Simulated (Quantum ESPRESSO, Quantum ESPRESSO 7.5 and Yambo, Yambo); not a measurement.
# CdTe (F-43m): G0W0 with Yambo, start to end

Aim: the G0W0 gap of CdTe (F-43m) on PBE, step by step.

Method: PBE and many-body steps on it, plane waves, in Quantum ESPRESSO 7.5 and Yambo 5.3.0.

**The experiments to reproduce.**

- Gap 1.32 ± 0.02 eV: direct optical gap from Tauc analysis, 2.5 h deposition; UV-vis diffuse reflectance; film (electrodeposited 2.5 h on FTO, nearly stoichiometric) (“Electrodeposition of CdTe Thin Films for Solar Energy Water Splitting”, 2020, pmc:7177234).

- Gap 1.592 eV: near-band-edge L1 bound-exciton energy extrapolated to 0 K (Varshni), slightly below the true gap; temperature-dependent photoluminescence; 0 K; bulk crystal (vertical Bridgman single crystal) (“Photoluminescence characteristics of Cd1-xMnxTe single crystals grown by the vertical Bridgman method”, 2012, pmc:3275455).

- Gap 1.48 ± 0.02 eV: direct optical gap from Tauc analysis, 1.5 h deposition; UV-vis diffuse reflectance; film (electrodeposited 1.5 h on FTO, Te-rich) (“Electrodeposition of CdTe Thin Films for Solar Energy Water Splitting”, 2020, pmc:7177234).

## Step 1: The structure

The structure is cubic, space group F-43m (No. 216). Conventional cell: a = 6.480 Å, b = 6.480 Å, c = 6.480 Å, α = 90.00°, β = 90.00°, γ = 90.00°. Cd has 4 Te at 2.81 Å nearest. Te has 4 Cd at 2.81 Å nearest. Farther neighbours and most contacts between anions are not listed.

The cell and positions come from the Crystallography Open Database and are kept as given unless a step says otherwise. Spin-orbit coupling is left out unless a step names it.

## Step 2: Ground state

This step: Quantum ESPRESSO 7.5; DFT, PBE, plane waves, norm-conserving pseudopotentials.

The ground-state density comes first.

File pw.in:

```
&control
  calculation = 'scf'
  prefix = 'x'
  outdir = 'o'
  pseudo_dir = 'pseudo'
/
&system
  ibrav = 0
  nat = 2
  ntyp = 2
  ecutwfc = 94.0
  nbnd = 27
  force_symmorphic = .true.
/
&electrons
  conv_thr = 1e-10
  electron_maxstep = 80
  mixing_beta = 0.5
/
ATOMIC_SPECIES
  Cd 112.41 Cd.upf
  Te 127.6 Te.upf
CELL_PARAMETERS angstrom
  0.0000000000 3.2400000000 3.2400000000
  3.2400000000 0.0000000000 3.2400000000
  3.2400000000 3.2400000000 0.0000000000
ATOMIC_POSITIONS crystal
  Cd 0.0000000000 0.0000000000 0.0000000000
  Te 0.2500000000 0.2500000000 0.2500000000
K_POINTS automatic
  6 6 6 0 0 0
```

Run with:

```sh
OMP_NUM_THREADS=1 mpirun -n 8 pw.x -nk 8 -in pw.in > pw.out
```

The log of the run:

```text
Program PWSCF v.7.5 starts

     This program is part of the open-source Quantum ESPRESSO suite
     for quantum simulation of materials; please cite
         "P. Giannozzi et al., J. Phys.:Condens. Matter 21 395502 (2009);
         "P. Giannozzi et al., J. Phys.:Condens. Matter 29 465901 (2017);
         "P. Giannozzi et al., J. Chem. Phys. 152 154105 (2020);
     in publications or presentations arising from this work. More details at
     Message from routine setup:
     using ibrav=0 with symmetry is DISCOURAGED, use correct ibrav instead

     G-vector sticks info

     bravais-lattice index     =            0
     lattice parameter (alat)  =       8.6588  a.u.
     unit-cell volume          =     459.0517 (a.u.)^3
     number of atoms/cell      =            2
     number of atomic types    =            2
     number of electrons       =        44.00
     number of Kohn-Sham states=           27
     kinetic-energy cutoff     =      94.0000  Ry
     charge density cutoff     =     376.0000  Ry
     scf convergence threshold =      1.0E-10
     mixing beta               =       0.5000
     number of iterations used =            8  plain     mixing
     Exchange-correlation= PBE
                           (   1   4   3   4   0   0   0)

     celldm(1)=   8.658823  celldm(2)=   0.000000  celldm(3)=   0.000000
     celldm(4)=   0.000000  celldm(5)=   0.000000  celldm(6)=   0.000000

     crystal axes: (cart. coord. in units of alat)
               a(1) = (   0.000000   0.707107   0.707107 )
               a(2) = (   0.707107   0.000000   0.707107 )
               a(3) = (   0.707107   0.707107   0.000000 )

     reciprocal axes: (cart. coord. in units 2 pi/alat)
               b(1) = ( -0.707107  0.707107  0.707107 )
               b(2) = (  0.707107 -0.707107  0.707107 )
               b(3) = (  0.707107  0.707107 -0.707107 )
     Pseudo is Norm-conserving + core correction, Zval = 20.0
     Generated using ONCVPSP code by D. R. Hamann
     Using radial grid of 1368 points,  6 beta functions with:
     Pseudo is Norm-conserving + core correction, Zval = 24.0
     Generated using ONCVPSP code by D. R. Hamann
     Using radial grid of 1294 points,  8 beta functions with:
     Cd               20.00   112.41000     Cd( 1.00)
     Te               24.00   127.60000     Te( 1.00)

     24 Sym. Ops. (no inversion) found

   Cartesian axes

     site n.     atom                  positions (alat units)
         1        Cd     tau(   1) = (   0.0000000   0.0000000   0.0000000  )
         2        Te     tau(   2) = (   0.3535534   0.3535534   0.3535534  )

     number of k points=    16
                       cart. coord. in units 2pi/alat
        k(    1) = (   0.0000000   0.0000000   0.0000000), wk =   0.0092593
        k(    2) = (   0.1178511   0.1178511  -0.1178511), wk =   0.0740741
        k(    3) = (   0.2357023   0.2357023  -0.2357023), wk =   0.0740741
        k(    4) = (  -0.3535534  -0.3535534   0.3535534), wk =   0.0370370
        k(    5) = (   0.2357023   0.0000000  -0.0000000), wk =   0.0555556
        k(    6) = (   0.3535534   0.1178511  -0.1178511), wk =   0.2222222
        k(    7) = (  -0.2357023  -0.4714045   0.4714045), wk =   0.2222222
        k(    8) = (  -0.1178511  -0.3535534   0.3535534), wk =   0.2222222
        k(    9) = (   0.0000000  -0.2357023   0.2357023), wk =   0.1111111
        k(   10) = (   0.4714045   0.0000000  -0.0000000), wk =   0.0555556
     [... 4 further rows ...]
        k(   15) = (  -0.1178511  -0.3535534   0.5892557), wk =   0.2222222
        k(   16) = (  -0.7071068   0.2357023   0.0000000), wk =   0.1111111

     Dense  grid:    56833 G-vectors     FFT dimensions: (  54,  54,  54)

     Initial potential from superposition of free atoms

     starting charge      43.9996, renormalised to      44.0000
     Starting wfcs are   23 randomized atomic wfcs +    4 random wfcs

     per-process dynamical memory:    42.5 Mb

     Self-consistent Calculation

     iteration #  1     ecut=    94.00 Ry     beta= 0.50

     Threshold (ethr) on eigenvalues was too large:
     Diagonalizing with lowered threshold

     total energy              =    -911.71304830 Ry
     estimated scf accuracy    <       0.05443595 Ry

     iteration #  2     ecut=    94.00 Ry     beta= 0.50

     total energy              =    -911.72582388 Ry
     estimated scf accuracy    <       0.00648707 Ry

     iteration #  3     ecut=    94.00 Ry     beta= 0.50

     total energy              =    -911.72678050 Ry
     estimated scf accuracy    <       0.00078072 Ry

     iteration #  4     ecut=    94.00 Ry     beta= 0.50

     total energy              =    -911.72684387 Ry
     estimated scf accuracy    <       0.00003910 Ry

     iteration #  5     ecut=    94.00 Ry     beta= 0.50

     total energy              =    -911.72684962 Ry
     estimated scf accuracy    <       0.00000206 Ry

     iteration #  6     ecut=    94.00 Ry     beta= 0.50

     total energy              =    -911.72685029 Ry
     estimated scf accuracy    <       0.00000020 Ry

     iteration #  7     ecut=    94.00 Ry     beta= 0.50

     total energy              =    -911.72685033 Ry
     estimated scf accuracy    <       0.00000004 Ry

     iteration #  8     ecut=    94.00 Ry     beta= 0.50

     total energy              =    -911.72685034 Ry
     estimated scf accuracy    <          1.3E-09 Ry

     iteration #  9     ecut=    94.00 Ry     beta= 0.50

     End of self-consistent calculation

          k = 0.0000 0.0000 0.0000 (  7119 PWs)   bands (ev):

  -150.4560-100.4825-100.4825-100.4825 -93.9053 -54.9601 -54.9601 -54.9601
   -27.7572 -27.7572 -27.7572 -27.7493 -27.7493  -2.9059  -0.0114  -0.0114
    -0.0114   0.2489   0.2489   8.2696   8.2696   8.2696   9.0401  12.8896
    12.8896  12.8896  15.7323

          k = 0.1179 0.1179-0.1179 (  7099 PWs)   bands (ev):

  -150.4560-100.4825-100.4825-100.4825 -93.9053 -54.9601 -54.9601 -54.9601
   -27.7572 -27.7571 -27.7571 -27.7493 -27.7493  -2.8061   0.0073   0.0073
     0.0721   0.2477   0.2477   6.5355   8.0422   8.0422  10.1291  13.0047
    13.2280  13.2280  16.8030

          k = 0.2357 0.2357-0.2357 (  7072 PWs)   bands (ev):

  -150.4560-100.4825-100.4825-100.4825 -93.9053 -54.9602 -54.9601 -54.9601
   -27.7573 -27.7569 -27.7569 -27.7492 -27.7492  -2.6065   0.0395   0.0395
     0.2517   0.2517   0.3518   4.6935   7.6614   7.6614  10.2025  13.5145
    13.5145  14.5341  16.3414

          k =-0.3536-0.3536 0.3536 (  7120 PWs)   bands (ev):

     [... further k-points ...]

     highest occupied, lowest unoccupied level (ev):     8.2696    9.0401

!    total energy              =    -911.72685034 Ry
     estimated scf accuracy    <          4.2E-11 Ry

     The total energy is the sum of the following terms:
     one-electron contribution =    -703.52209231 Ry
     hartree contribution      =     340.89973766 Ry
     xc contribution           =    -120.80708728 Ry
     ewald contribution        =    -428.29740841 Ry

     convergence has been achieved in   9 iterations

     XML data file, charge density, pseudopotentials, collected wavefunctions

=------------------------------------------------------------------------------=
   JOB DONE.
=------------------------------------------------------------------------------=
```

Wall time 11 s (8 MPI ranks of Arm Neoverse V1, shared host); peak memory 0.7 GiB; 87 s of CPU time.

Numbers from this step:

```
total energy               : -12404.6757 eV
gap                        : 0.7705 eV
k of the valence top       : 0, 0, 0
k of the conduction bottom : 0, 0, 0
least direct gap           : 0.7705 eV
```

The gap is direct, at Γ.

## Step 3: Bands along the symmetry lines

Levels along a band path, at the cheap level, show where the edges lie and whether the meshes to come will hold them.

File pw.in:

```
&control
  calculation = 'bands'
  prefix = 'x'
  outdir = 'o'
  pseudo_dir = 'pseudo'
/
&system
  ibrav = 0
  nat = 2
  ntyp = 2
  ecutwfc = 94.0
  nbnd = 28
  force_symmorphic = .true.
/
&electrons
  conv_thr = 1e-9
  electron_maxstep = 80
  diago_full_acc = .true.
  diago_thr_init = 5e-6
/
ATOMIC_SPECIES
  Cd 112.41 Cd.upf
  Te 127.6 Te.upf
CELL_PARAMETERS angstrom
  0.0000000000 3.2400000000 3.2400000000
  3.2400000000 0.0000000000 3.2400000000
  3.2400000000 3.2400000000 0.0000000000
ATOMIC_POSITIONS crystal
  Cd 0.0000000000 0.0000000000 0.0000000000
  Te 0.2500000000 0.2500000000 0.2500000000
K_POINTS crystal
  50
  0.00000000 0.00000000 0.00000000 1
  -0.06250000 -0.06250000 0.00000000 1
  -0.12500000 -0.12500000 0.00000000 1
  -0.18750000 -0.18750000 0.00000000 1
  -0.25000000 -0.25000000 0.00000000 1
  -0.31250000 -0.31250000 0.00000000 1
  -0.37500000 -0.37500000 0.00000000 1
  -0.43750000 -0.43750000 0.00000000 1
  -0.50000000 -0.50000000 0.00000000 1
  -0.48437500 -0.48437500 0.03125000 1
  -0.46875000 -0.46875000 0.06250000 1
  -0.45312500 -0.45312500 0.09375000 1
  -0.43750000 -0.43750000 0.12500000 1
  -0.42187500 -0.42187500 0.15625000 1
  -0.40625000 -0.40625000 0.18750000 1
  -0.39062500 -0.39062500 0.21875000 1
  -0.37500000 -0.37500000 0.25000000 1
  -0.37500000 0.00000000 0.37500000 1
  -0.32812500 0.00000000 0.32812500 1
  -0.28125000 0.00000000 0.28125000 1
  -0.23437500 0.00000000 0.23437500 1
  -0.18750000 0.00000000 0.18750000 1
  -0.14062500 0.00000000 0.14062500 1
  -0.09375000 0.00000000 0.09375000 1
  -0.04687500 0.00000000 0.04687500 1
  0.00000000 0.00000000 0.00000000 1
  0.00000000 0.00000000 0.06250000 1
  0.00000000 0.00000000 0.12500000 1
  0.00000000 0.00000000 0.18750000 1
  0.00000000 0.00000000 0.25000000 1
  0.00000000 0.00000000 0.31250000 1
  0.00000000 0.00000000 0.37500000 1
  0.00000000 0.00000000 0.43750000 1
  0.00000000 0.00000000 0.50000000 1
  -0.06250000 -0.03125000 0.46875000 1
  -0.12500000 -0.06250000 0.43750000 1
  -0.18750000 -0.09375000 0.40625000 1
  -0.25000000 -0.12500000 0.37500000 1
  -0.31250000 -0.15625000 0.34375000 1
  -0.37500000 -0.18750000 0.31250000 1
  -0.43750000 -0.21875000 0.28125000 1
  -0.50000000 -0.25000000 0.25000000 1
  -0.50000000 -0.28125000 0.21875000 1
  -0.50000000 -0.31250000 0.18750000 1
  -0.50000000 -0.34375000 0.15625000 1
  -0.50000000 -0.37500000 0.12500000 1
  -0.50000000 -0.40625000 0.09375000 1
  -0.50000000 -0.43750000 0.06250000 1
  -0.50000000 -0.46875000 0.03125000 1
  -0.50000000 -0.50000000 0.00000000 1
```

The log of the run:

```text
[banner, memory and clock lines left out]
Program PWSCF v.7.5 starts

     Atomic positions and unit cell read from directory:
     o/x.save/

     Message from routine setup:
     using ibrav=0 with symmetry is DISCOURAGED, use correct ibrav instead

     G-vector sticks info

     bravais-lattice index     =            0
     lattice parameter (alat)  =       8.6588  a.u.
     unit-cell volume          =     459.0517 (a.u.)^3
     number of atoms/cell      =            2
     number of atomic types    =            2
     number of electrons       =        44.00
     number of Kohn-Sham states=           28
     kinetic-energy cutoff     =      94.0000  Ry
     charge density cutoff     =     376.0000  Ry
     Exchange-correlation= PBE
                           (   1   4   3   4   0   0   0)

     celldm(1)=   8.658823  celldm(2)=   0.000000  celldm(3)=   0.000000
     celldm(4)=   0.000000  celldm(5)=   0.000000  celldm(6)=   0.000000

     crystal axes: (cart. coord. in units of alat)
               a(1) = (   0.000000   0.707107   0.707107 )
               a(2) = (   0.707107   0.000000   0.707107 )
               a(3) = (   0.707107   0.707107   0.000000 )

     reciprocal axes: (cart. coord. in units 2 pi/alat)
               b(1) = ( -0.707107  0.707107  0.707107 )
               b(2) = (  0.707107 -0.707107  0.707107 )
               b(3) = (  0.707107  0.707107 -0.707107 )
     Pseudo is Norm-conserving + core correction, Zval = 20.0
     Generated using ONCVPSP code by D. R. Hamann
     Using radial grid of 1368 points,  6 beta functions with:
     Pseudo is Norm-conserving + core correction, Zval = 24.0
     Generated using ONCVPSP code by D. R. Hamann
     Using radial grid of 1294 points,  8 beta functions with:
     Cd               20.00   112.41000     Cd( 1.00)
     Te               24.00   127.60000     Te( 1.00)

     24 Sym. Ops. (no inversion) found

   Cartesian axes

     site n.     atom                  positions (alat units)
         1        Cd     tau(   1) = (   0.0000000   0.0000000   0.0000000  )
         2        Te     tau(   2) = (   0.3535534   0.3535534   0.3535534  )

     number of k points=    50
                       cart. coord. in units 2pi/alat
        k(    1) = (   0.0000000   0.0000000   0.0000000), wk =   0.0400000
        k(    2) = (   0.0000000   0.0000000  -0.0883883), wk =   0.0400000
        k(    3) = (   0.0000000   0.0000000  -0.1767767), wk =   0.0400000
[...]
[... 38 further rows ...]
        k(   49) = (   0.0441942  -0.0000000  -0.7071068), wk =   0.0400000
        k(   50) = (   0.0000000   0.0000000  -0.7071068), wk =   0.0400000

     Dense  grid:    56833 G-vectors     FFT dimensions: (  54,  54,  54)

     The potential is recalculated from file :
     o/x.save/charge-density

     Starting wfcs are   23 randomized atomic wfcs +    5 random wfcs

     Band Structure Calculation

     End of band structure calculation

          k = 0.0000 0.0000 0.0000 (  7119 PWs)   bands (ev):

  -150.4559-100.4824-100.4824-100.4824 -93.9054 -54.9602 -54.9602 -54.9602
   -27.7572 -27.7572 -27.7572 -27.7493 -27.7493  -2.9059  -0.0114  -0.0114
    -0.0114   0.2488   0.2488   8.2696   8.2696   8.2696   9.0401  12.8896
    12.8896  12.8896  15.7323  17.7426

          k = 0.0000 0.0000-0.0884 (  7055 PWs)   bands (ev):

  -150.4559-100.4824-100.4824-100.4824 -93.9054 -54.9602 -54.9602 -54.9601
   -27.7572 -27.7570 -27.7570 -27.7493 -27.7492  -2.8857  -0.0057  -0.0057
[...]
13.0421  13.0421  16.0292  16.9638

          k = 0.0000 0.0000-0.1768 (  7075 PWs)   bands (ev):

  -150.4559-100.4824-100.4824-100.4824 -93.9054 -54.9602 -54.9602 -54.9602
[...]
13.4575  13.4575  15.9608  16.8536

          k =-0.0000 0.0000-0.2652 (  7055 PWs)   bands (ev):

[...]
k = 0.0000 0.0000-0.3536 (  7059 PWs)   bands (ev):

[...]
k = 0.0000-0.0000-0.4419 (  7059 PWs)   bands (ev):

[...]
k =-0.0000 0.0000-0.5303 (  7055 PWs)   bands (ev):

[...]
k = 0.0000-0.0000-0.6187 (  7071 PWs)   bands (ev):

[...]
k = 0.5303-0.0000-0.5303 (  7030 PWs)   bands (ev):

[...]
k = 0.0000 0.0000 0.0000 (  7119 PWs)   bands (ev):

[...]
k = 0.1326 0.0000-0.7071 (  7056 PWs)   bands (ev):

[...]
k = 0.0884-0.0000-0.7071 (  7054 PWs)   bands (ev):

[...]
k = 0.0442-0.0000-0.7071 (  7066 PWs)   bands (ev):

  -150.4559-100.4824-100.4824-100.4824 -93.9054 -54.9602 -54.9602 -54.9602
[...]
16.9418  17.2513  17.5044  19.2383

          k = 0.0000 0.0000-0.7071 (  7078 PWs)   bands (ev):

  -150.4559-100.4824-100.4824-100.4824 -93.9054 -54.9602 -54.9602 -54.9602
   -27.7578 -27.7566 -27.7566 -27.7494 -27.7489  -2.3880   0.1439   0.1529
     0.1529   0.2791   0.7400   3.9680   6.4086   6.4086  10.8859  10.9507
    17.0978  17.4167  17.4167  19.2020

     XML data file, pseudopotentials, collected wavefunctions
```

It took 8.9 s on 8 MPI ranks; peak memory 0.62 GiB.

Numbers from this step:

```yaml
gap: 0.7705 eV
k_of_the_valence_top: 0, 0, 0
k_of_the_conduction_bottom: 0, 0, 0
least_direct_gap: 0.7705 eV
```

The gap is 0.770 eV, as in the run before at this level.

The electronic bands at the labelled points (eV, zero at the top of the highest filled band):

| point | band 19 | band 20 | band 21 | band 22 | band 23 | band 24 | band 25 | band 26 |
| --- | --- | --- | --- | --- | --- | --- | --- | --- |
| Γ | -8.02 | 0.00 | 0.00 | 0.00 | 0.77 | 4.62 | 4.62 | 4.62 |
| halfway | -7.99 | -2.66 | -1.08 | -1.08 | 2.95 | 3.34 | 6.49 | 6.49 |
| X | -7.53 | -4.30 | -1.86 | -1.86 | 2.62 | 2.68 | 8.83 | 9.15 |
| halfway | -7.51 | -4.27 | -2.15 | -1.78 | 2.72 | 3.25 | 8.10 | 8.50 |
| U | -7.48 | -4.20 | -2.55 | -1.54 | 2.91 | 4.53 | 7.36 | 7.48 |
| jump to K | -7.48 | -4.20 | -2.55 | -1.54 | 2.91 | 4.53 | 7.36 | 7.48 |
| halfway | -7.96 | -3.01 | -1.49 | -0.45 | 2.83 | 4.89 | 5.33 | 5.45 |
| Γ | -8.02 | 0.00 | 0.00 | 0.00 | 0.77 | 4.62 | 4.62 | 4.62 |
| halfway | -8.02 | -2.72 | -0.43 | -0.43 | 1.99 | 5.17 | 5.17 | 5.37 |
| L | -7.67 | -4.42 | -0.77 | -0.77 | 1.82 | 5.21 | 5.21 | 7.07 |
| halfway | -7.57 | -4.23 | -2.06 | -1.26 | 3.24 | 4.61 | 5.99 | 7.21 |
| W | -7.45 | -4.18 | -2.32 | -2.19 | 4.26 | 4.69 | 5.57 | 6.32 |
| halfway | -7.49 | -4.24 | -2.10 | -2.04 | 3.32 | 3.32 | 7.47 | 7.56 |
| X | -7.53 | -4.30 | -1.86 | -1.86 | 2.62 | 2.68 | 8.83 | 9.15 |

The electronic bands as a text plot (rows in eV, shown from -8.0 to 6.8 only):

```
    6.5 |     ++            ++                 +         ++++
    5.8 |    +              ++++             ++      ++++ ++
    5.2 |  ++              ++++++++++      ++++++++++    +
    4.6 |++               +     ++++++++++++        ++++++++
    4.0 |  ++            +                              +++++
    3.4 |    +++++     ++   ++++                      ++     +
    2.8 |    +++++++++++++++    +                    +        +++
    2.2 |  ++                    ++++      +++++  +++
    1.5 | +                          +   ++     ++
    0.9 |+                            +++
    0.3 |
   -0.3 |****                   ***************
   -0.9 |    ***            **** **      **    *******
   -1.5 |  **   ***** ******    *  **               *****
   -2.2 |    *       ****   **** **        *          ***********
   -2.8 |     **         ***    *           *
   -3.4 |       **            **             **
   -4.0 |         ************                 **    ************
   -4.6 |                                        ****
   -5.2 |
   -5.8 |
   -6.5 |
   -7.1 |
   -7.7 |     *******************            ********************
         Γ           X  U|K            Γ         L        W     X
```

(Continued in part 2 of 3.)

[Paths, hosts, dates, memory and timing lines, banners, echoed tables and standing remarks are left out of the program output.]

[Logs are printed without paths, hosts, clocks, repeated set-up lines and the standing remarks that a program may print on its own settings, such as how far it seeks lower states.]

[Runs of the session that timed out or met a known fault of the program may be left out.]

[Hosts, paths, dates, database ids (printed as entryN), source tags and the programs' standing remarks are cut or masked in the printed files.]
